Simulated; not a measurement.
MgO (Fm-3m): refractive index against wavelength

The refractive index of MgO (Fm-3m) below the direct gap (4.71 eV on the mesh) is read from one computed spectrum, n = √(Re ε).

The structure is cubic, space group Fm-3m (No. 225). The conventional cell has a = 4.217 Å, b = 4.217 Å, c = 4.217 Å, α = 90.00°, β = 90.00°, γ = 90.00°. Mg on site a is surrounded by 6 O at 2.11 Å. O on site b has 6 Mg at 2.11 Å as nearest neighbours.

Method: PBE, independent particles, k-mesh 10×10×10 with interpolation inside its cells, Gaussian parameter 0.1 eV.

Launch of the response step: `dft run input.yaml --threads 4 --pin off --max-ram 8192MiB --backend cpu --events-out ev --progress --plain --runs-dir out`. The run took 2 s, on 4 threads of Intel(R) Xeon(R) Platinum 8488C (Sapphire Rapids), with other jobs on the host.

| wavelength (nm) | photon energy E (eV) | n |
| --- | --- | --- |
| 1064 | 1.165 | 1.8144 |
| 850 | 1.459 | 1.8192 |
| 700 | 1.771 | 1.8256 |
| 633 | 1.959 | 1.8303 |
| 532 | 2.331 | 1.8411 |
| 450 | 2.755 | 1.8570 |
| 405 | 3.061 | ? |

In the single-oscillator model n² − 1 = E₀E_d/(E₀² − E²), so 1/(n² − 1) = E₀/E_d − E²/(E₀E_d) is linear in E².

Working, on the rows shown:

| x = E² (eV²) | y = 1/(n² − 1) |
| --- | --- |
| 1.35784 | 0.436291 |
| 2.12762 | 0.432996 |
| 3.13716 | 0.428667 |
| 3.83641 | 0.425532 |
| 5.43137 | 0.418471 |
| 7.59115 | 0.408422 |

Means: x̄ = 3.9136, ȳ = 0.42506. Σ(x − x̄)(y − ȳ) = -0.1169, Σ(x − x̄)² = 26.16. Slope = -0.1169 / 26.16 = -0.004469; intercept = ȳ − slope · x̄ = 0.44255. Turned back into n, the line misses the rows shown by at most 0.00033.

Problem. Predict the last column of the withheld row from the fit.

Solution. At x = 9.3718 the line gives y = 0.40067, that is 1.8697. The run gave 1.8711, so the extrapolation is off by 0.0014, 2 % of the range in the table.

Refitted with all rows, the slope is -0.004544 and the intercept 0.44279. These give E₀ = √(intercept/−slope) = 9.87 eV and E_d = E₀/intercept = 22.3 eV; E₀ is 2.1 times the direct gap. The electronic limit at long wavelengths, without lattice vibrations, is n = √(1 + 1/intercept) = 1.805. The cell comes from an older database entry, whose edges can be off by a per cent or so. Excitons are left out and so are local fields; PBE gaps are as a rule too small.
